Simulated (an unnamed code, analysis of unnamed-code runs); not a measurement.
# V_F-V_F (F2 centre) (+1) in a 64-atom cell of LiF (Fm-3m), part 2 of 2

One charge state (+1) of a complex in LiF (Fm-3m), run in a cell of 64 host atoms with 2 F taken out.

unnamed code; plane-wave PAW DFT, r2SCAN; relaxation and single points of a defect supercell at fixed charge in a uniform background.

So far: Starting point; Relaxing the atoms, r2SCAN.

### 3. Levels and charges at this geometry

Level of this step: plane-wave PAW DFT, r2SCAN; single point of a charged defect supercell on the structure relaxed with r2SCAN (unnamed code).

This run also reports how far each state near the gap is spread, and the spin density at the nuclei.

The input, qp1_M1.point/input.yaml:

```yaml
crystal:
  checkpoint: "../qp1_M1.relax_smeared.run"
  host: checkpoint
total_charge: 1
basis:
  ecutwfc: 500
  xc_grid: 2
hamiltonian:
  xc: r2scan
kpoints:
  mp_grid: { grid: [1, 1, 1] }
magnetization:
  spin_polarized: true
  initial_magnetization: 1
  spin_locking: { lock_magnetization: hard }
scf:
  occupations: { method: fermi_dirac, width: 0.01 }
  max_iter: 100
output:
  forces: true
  eigenvalues: true
  charged_corrections:
    epsilon: 2.09
    static_epsilon: 9.0
    defect_position: [0.25, 0.375, 0.375]
  eigenstates: { localisation: true }
  populations: true
  efg: {}
  band_densities: [{ bands: [v1, v1] }, { bands: [c1, c1] }]
  write_density: true
  write_potential: true
  volumetric_format: npy
checkpoint:
  read: "../qp1_M1.relax_smeared.run"
  write: "../qp1_M1.point.run"
  compress: false
  write_wavefunctions: false
  write_every: 100000
```

Command:

```bash
dft run input.yaml --threads 4 --pin off --max-ram 14131MiB --backend cpu --events-out ev --progress --plain --runs-dir out
```

Numbers of over 12 decimals in the logs are rounded to 6 here.

The program printed:

```text
[...]
crystal.checkpoint: the structure is that of <dir>, a `relax` run, at its step 5: its result, under r2scan at a charge of 1 e; 62 atoms read, 0 with a starting moment; crystal.structure_sha256 for this input is
[...]
Crystal: 62 atoms, lattice volume = 508.030 Å³
Basis set: ecut = 500 eV, 12965 PW (Γ), exchange–correlation on 120×120×120 points (8 copies of the dense FFT grid, shifted against one another)
Bands: 215, of which v1, the nominal top of the filled ones, is band 153 counted from 1 (152 counted from 0)
Symmetry: 1 space group operations
[...]
k-points: 1
[...]
Stability of the state it starts from, as read at its close in the collinear treatment: not read, because the mixer in use, unlike msr1, does not test its closes by its own steps (another_mixer); its run was given moments
Starting moments: Σ|m| = 1 μB on 62 of 62 sites; this step starts from the density that it was given
[...]
SCF iter   1: F=—  HF=-30965.243394 eV  |F-HF|=—  |Δ(HF+E_count)|=         —  Δρ=5.95e-7 (↑5.95e-7 ↓5.26e-7)  dr2=1.27e-8  dr2_τ=1.03e-10  dr2_m=1.99e-11  M=1.000 μB ∫|m|=1.019 μB  β_m=1.20  ethr=1.32e-11  ⟨swp⟩=4.5  Hψ=1035  notcnv=0
[...]
SCF iter   2: F=-30965.243394 eV  HF=-30965.243394 eV  |F-HF|=7.97e-9  |Δ(HF+E_count)|=  1.67e-10  Δρ=4.31e-7 (↑4.05e-7 ↓4.31e-7)  dr2=7.64e-9  dr2_τ=5.81e-11  dr2_m=2.39e-12  M=1.000 μB ∫|m|=1.019 μB  ethr=4.16e-12  ⟨swp⟩=4.5  Hψ=1354  notcnv=0
SCF 1 converged in 2 iterations: F = -30965.243394 eV  dr2 = 7.64e-9
[...]
this state was not tested for a lower state beside it, because the mixer in use, unlike msr1, does not test its closes by its own steps (another_mixer; see scf.mixing.algorithm and scf.lower_state_search)
SCF converged after 2 iterations
Magnetization: 1.0000 μB (153.0000 up, 152.0000 down)
Absolute magnetization: 1.0198 μB (∫|ρ↑−ρ↓|, with the PAW one-centre terms)
[...]
Per-site moments (μB) at R_I (Å): [(6.700179561568307e-5, 0.819611), (0.00481198, 0.775989), (0.00272778, 0.775068), [... 59 left out ...]
Free energy (F): -30965.243394 eV
[...]
Internal energy: -30965.243394 eV  (E = F + TS)
E sigma→0 (E₀):  -30965.243394 eV
Fermi energy:    6.986364 (↑ 7.069865, ↓ 4.026526) eV
[...]
--- Forces (eV/Å), atoms counted from 1 ---
  atom   1  Li    -0.00098700     0.00023915     0.00039119
  atom   2  Li     0.00281416     0.00247848     0.00348432
  [... 8 atoms left out ...]
  atom  11  Li     0.00200275     0.00750902    -0.00657568
  [... 1 atom left out ...]
  atom  13  F      0.00292917    -0.00160125     0.00118624
  [... 4 atoms left out ...]
  atom  18  Li    -0.00028299    -0.00645345     0.00504761
  [... 1 atom left out ...]
  atom  20  F      0.00338322     0.00344505    -0.00078164
  [... 3 atoms left out ...]
  atom  24  Li     0.00516420    -0.00328616    -0.00261421
  [... 7 atoms left out ...]
  atom  32  Li    -0.00362266     0.00171426     0.00173564
  [... 11 atoms left out ...]
  atom  44  F     -0.00463091    -0.00043759     0.00086673
  [... 6 atoms left out ...]
  atom  51  F     -0.00285123    -0.00107602    -0.00139322
  [... 3 atoms left out ...]
  atom  55  Li    -0.00415914    -0.00284706    -0.00243494
  [... 7 atoms left out ...]
  max |Σ_I F_I| component: 6.36e-3 eV/Å
--- PAW observables at the nuclei: V_zz in 10²¹ V/m², potentials from the cell's mean, atoms counted from 1 ---
  [... 2 lines on atoms farther from the defect left out ...]
  atom   2  Li V_zz =    +0.073948   η = 0.0187   by run symmetry: allowed
            electrostatic potential = -167.270792 V   contact ρ = 94.069899 e/Å³   contact ρ_s (e/Å³): all electrons +0.052843, valence +0.049741
  [... 16 lines on atoms farther from the defect left out ...]
  atom  11  Li V_zz =    +0.073314   η = 0.7319   by run symmetry: allowed
[...]
atom  13  F  V_zz =    +0.159251   η = 0.5401   by run symmetry: allowed
[...]
atom  18  Li V_zz =    +0.073566   η = 0.7301   by run symmetry: allowed
[...]
atom  20  F  V_zz =    +0.157693   η = 0.5578   by run symmetry: allowed
[...]
atom  24  Li V_zz =    +0.073588   η = 0.0175   by run symmetry: allowed
[...]
atom  32  Li V_zz =    +0.073849   η = 0.0182   by run symmetry: allowed
[...]
atom  44  F  V_zz =    +0.157281   η = 0.5331   by run symmetry: allowed
[...]
atom  51  F  V_zz =    +0.158444   η = 0.5020   by run symmetry: allowed
[...]
atom  55  Li V_zz =    +0.073788   η = 0.0135   by run symmetry: allowed
[...]
--- Charged-cell corrections in eV (Makov–Payne, q = +1.000 e, ε = 2.090 of the electrons, 9.000 with the ions) ---
[...]
E_corr1          = +1.224947  (monopole, q²α_M/2εL)
  F Makov-Payne    = n/a  (the rows are of the electrons' constant alone; dft place-levels tells what screens the charge)
[...]
--- Band table (eV) ---
[...]
--- Löwdin populations: 62 sites ---
  site symbol       q [e]    m [muB]
     0     Li      2.2045     0.0007
     1     Li      2.2300     0.0427
  [... 8 atoms left out ...]
    10     Li      2.3563     0.1934
  [... 1 atom left out ...]
    12      F      7.7419     0.0159
  [... 4 atoms left out ...]
    17     Li      2.3564     0.1934
  [... 1 atom left out ...]
    19      F      7.7419     0.0159
  [... 3 atoms left out ...]
    23     Li      2.2300     0.0427
  [... 7 atoms left out ...]
    31     Li      2.2300     0.0428
  [... 11 atoms left out ...]
    43      F      7.7419     0.0159
  [... 6 atoms left out ...]
    50      F      7.7420     0.0159
  [... 3 atoms left out ...]
    54     Li      2.2300     0.0427
  [... 7 atoms left out ...]
  spilling = 0.005938 (of n_electrons = 305.000000)
--- Band densities, each state counted as filled ---
  window                                       electrons  max residual (eV)  cut levels
  bands: [v1, v1]                    1.000000 + 1.000000             6.3e-5           0
  bands: [c1, c1]                    1.000000 + 1.000000             6.2e-5           0
```

Elapsed: 24 s, on 4 threads of Arm Neoverse V1, shared host; peak memory 1.1 GiB.

From eigenstates.tsv, first k-point; energies on the run's zero. The participation number counts the atoms that a state is spread over, of 62; bands count from 0.

```tsv
spin	band	energy (eV)	occupation	participation	largest share on	share
down	146	0.134	1.00	18.0	F36	0.06
down	147	0.144	1.00	17.6	F12	0.07
down	148	0.153	1.00	17.0	F12	0.09
down	149	0.266	1.00	30.1	F30	0.05
down	150	0.285	1.00	29.5	F37	0.05
down	151	0.287	1.00	30.7	F45	0.04
down	152	7.759	0.00	12.8	Li11	0.16
down	153	8.890	0.00	15.9	Li11	0.09
down	154	11.130	0.00	56.7	Li11	0.04
down	155	12.096	0.00	26.1	Li24	0.07
down	156	12.186	0.00	33.8	Li11	0.06
up	147	0.135	1.00	17.5	F12	0.07
up	148	0.144	1.00	16.7	F12	0.09
up	149	0.260	1.00	29.8	F30	0.05
up	150	0.279	1.00	29.4	F37	0.05
up	151	0.282	1.00	30.6	F45	0.04
up	152	6.214	1.00	9.7	Li11	0.20
up	153	7.926	0.00	14.9	Li11	0.10
up	154	10.953	0.00	55.8	Li11	0.04
up	155	11.889	0.00	21.3	Li24	0.08
up	156	11.948	0.00	30.9	Li27	0.06
up	157	12.239	0.00	23.6	Li11	0.11
```

Under r2SCAN at the zone centre alone, the highest filled state is spin up, spread over 10 of 62 atoms, and the lowest empty one, 1.55 eV above it, is spin down, spread over 13 of 62 atoms.

Valence electrons by atom (Löwdin), nearest atoms first, with the excess over far atoms of the same element, which can also hold differences between inequivalent host sites (the log counts sites from 0):

```tsv
atom	distance from the centre (Å)	electrons	excess
Li18	1.58	2.356	0.152
Li11	1.58	2.356	0.152
F51	2.45	7.742	0.003
F44	2.45	7.742	0.003
F20	2.46	7.742	0.002
F13	2.46	7.742	0.003
Li55	2.51	2.230	0.025
Li32	2.52	2.230	0.025
```

The atoms' spheres hold 0.18 of the 1 μB, none over 0.02 μB.

Isotropic hyperfine couplings from the contact spin densities (Fermi contact term with core polarisation, no dipolar part), the largest:

```tsv
atom	isotope	distance from the centre (Å)	contact spin density (e/Å³)	A (MHz)
F44	19F	2.45	0.399	248.6
F20	19F	2.46	0.398	248.4
F51	19F	2.45	0.398	248.3
F13	19F	2.46	0.398	248.3
Li18	7Li	1.58	0.274	70.5
Li11	7Li	1.58	0.274	70.5
F7	19F	4.20	0.0997	62.2
F30	19F	4.19	0.0996	62.1
F29	19F	3.69	0.0919	57.3
F28	19F	3.69	0.0919	57.3
```

Spin density in the bc plane at fractional x = 0.250, through the centre, with atoms of Li and F within 0.45 Å of it.

Ten even steps from '0' (0.000 e/Å³) to '9' (0.071 e/Å³), each cell a mean:
```
0000000000000000000000
0000000000000000000000
0000000000000000000000
0000000000000000000000
0000000000000000000000
0000012000000000100000
0000000000000000000000
0000000001111000000000
0000000012332100000000
0000110134443210000000
1000121356654310000000
2000013688764310000000
0000136899864210000000
0001358999853100000000
0012468998631000000000
0013467886310000200000
0013456653121000100000
0012344431011000000000
0001233210000000000000
0000111100000000000000
1000000000000000000000
1100000000210000000000
```
Columns run along b (8.0 Å), rows up along c (8.0 Å). Atoms in or near the plane, at fractional coordinates: Li at (0.98, 0.25), Li at (0.25, 0.98), F at (0.00, 0.00), Li at (0.00, 0.75), Li at (0.23, 0.52), F at (0.00, 0.50), F at (0.25, 0.75), Li at (0.52, 0.23), Li at (0.75, 0.00), F at (0.50, 0.00), F at (0.75, 0.25), Li at (0.50, 0.77), Li at (0.77, 0.50), F at (0.75, 0.75).

Electrostatic potential energy in the bc plane at fractional x = 0.250, through the centre, with atoms of Li and F within 0.45 Å of it. With pseudopotentials it is smooth inside the atoms' cores, unlike the true potential.

Ten even steps from '0' (-38 eV) to '9' (8 eV), each cell a mean:
```
0388413796104985237971
6899756899768998678997
9999988999889999999999
6899866998657998679987
2589401697314883017973
1588200597325881006962
5799623898767995138985
8999988999989999889998
8999878999999999889999
2598435899999997547984
0187313799999986215860
0388546899999997336871
5899888999999998778996
9999999999999999999999
7899999999878998569987
3699999998535883016863
2689999998413782006851
5799999998534896248974
8999999999878999899998
8999989999889999889998
1599766898315997558983
0188523795002885126960
```
Columns run along b (8.0 Å; values clipped at the 3rd and 97th percentile), rows up along c (8.0 Å). Atoms in or near the plane, at fractional coordinates: Li at (0.98, 0.25), Li at (0.25, 0.98), F at (0.00, 0.00), Li at (0.00, 0.75), Li at (0.23, 0.52), F at (0.00, 0.50), F at (0.25, 0.75), Li at (0.52, 0.23), Li at (0.75, 0.00), F at (0.50, 0.00), F at (0.75, 0.25), Li at (0.50, 0.77), Li at (0.77, 0.50), F at (0.75, 0.75).

Valence density in the bc plane at fractional x = 0.250, through the centre, with atoms of Li and F within 0.45 Å of it. It is the smooth field of the valence electrons, not physical close to the nuclei.

Ten even steps from '0' (0 e/Å³) to '9' (12 e/Å³), each cell a mean:
```
6200153001462000320004
1000010000110000000000
0000000000000000000000
0000011000010000110000
3000265100351002641002
5100397100241004961003
1000132000000001420000
0000000000000000000000
0000000000000000000000
3100130000000000110002
9400262000000000451016
7300010000000000230014
1000000000000000000001
0000000000000000000000
0000000000000000110000
2000000000020002751003
4000000000163003961015
1000000000021001320001
0000000000000000000000
0000000000000000000000
4100000000341000100002
9400142001793001530016
```
Columns run along b (8.0 Å), rows up along c (8.0 Å). Atoms in or near the plane, at fractional coordinates: Li at (0.98, 0.25), Li at (0.25, 0.98), F at (0.00, 0.00), Li at (0.00, 0.75), Li at (0.23, 0.52), F at (0.00, 0.50), F at (0.25, 0.75), Li at (0.52, 0.23), Li at (0.75, 0.00), F at (0.50, 0.00), F at (0.75, 0.25), Li at (0.50, 0.77), Li at (0.77, 0.50), F at (0.75, 0.75).

From the caveats of place-levels on the r2SCAN run of this state at the zone centre alone, each cut to its opening words:

- charge +1 (1 μB): its only k-point is the zone centre, where a defect's energies can be off by tenths of an eV or more
- charge +1 (1 μB): flagged: stability check not made

### 4. Summary of results

| Item | Value |
| --- | --- |
| charge | +1 |
| total moment | 1.00 μB, locked in the input |
| energy gained in the first finished relaxation of this state as set up | 1.11 eV, from the randomly displaced start |
| largest displacement from the ideal sites | 0.17 Å |
| atoms nearest to the centre | Li 1.58, Li 1.58, F 2.45, F 2.45, F 2.46, F 2.46, Li 2.51, Li 2.52 Å |
| correction by place-levels, image charge and alignment (r2SCAN) | -0.05 eV |
| highest filled state at the first k-point | spin up, spread over 10 of 62 atoms |
| lowest empty state at the first k-point | 1.55 eV above it, spin down, spread over 13 of 62 atoms |
| largest contact hyperfine coupling | 249 MHz (19F, F44) |

At charge +1 the cell relaxes by 1.11 eV from its start (a figure that depends in part on that start) in its first finished relaxation; after the last one (r2SCAN) atoms stand up to 0.17 Å from the ideal sites; at the first k-point the highest filled state is spread over 10 of 62 atoms and the lowest empty one lies 1.55 eV above it. place-levels (r2SCAN) holds charge +1 at 1 μB, and puts (+2/+1) at 5.72 eV and (+1/0) at 6.84 eV above the valence top, with a gap of 10.33 eV. The energy fell by 1.110 eV from the randomly displaced start; against the sites as typed, Li11 ends farthest off, by 0.17 Å, once the mean shift is taken out. Against a neutral run at the same places, place-levels reads the difference in charge as narrow (1.28 Å where it is widest against the cell, wide from 1.38 Å); the carrier so read can be that of either run. Limits: sampling at the zone centre alone can move energies of charged and open-shell states by tenths of an eV or more in cells of this size; the images are only 8.0 Å apart; r2SCAN makes the gap too small and tends to spread out bound carriers.

[Logs are printed without paths, hosts, clocks, repeated set-up lines and the standing remarks that a program may print on its own settings, such as how far it seeks lower states.]

[Hosts, paths, dates, database ids (printed as entryN), source tags and the programs' standing remarks are cut or masked in the printed files.]

[A defect's name tells the site on which it was built; relaxed atoms can leave that site.]

[For some hosts the program warned that the k-mesh of the response run may be too coarse for force constants and the static dielectric constant; such warnings are not shown here.]
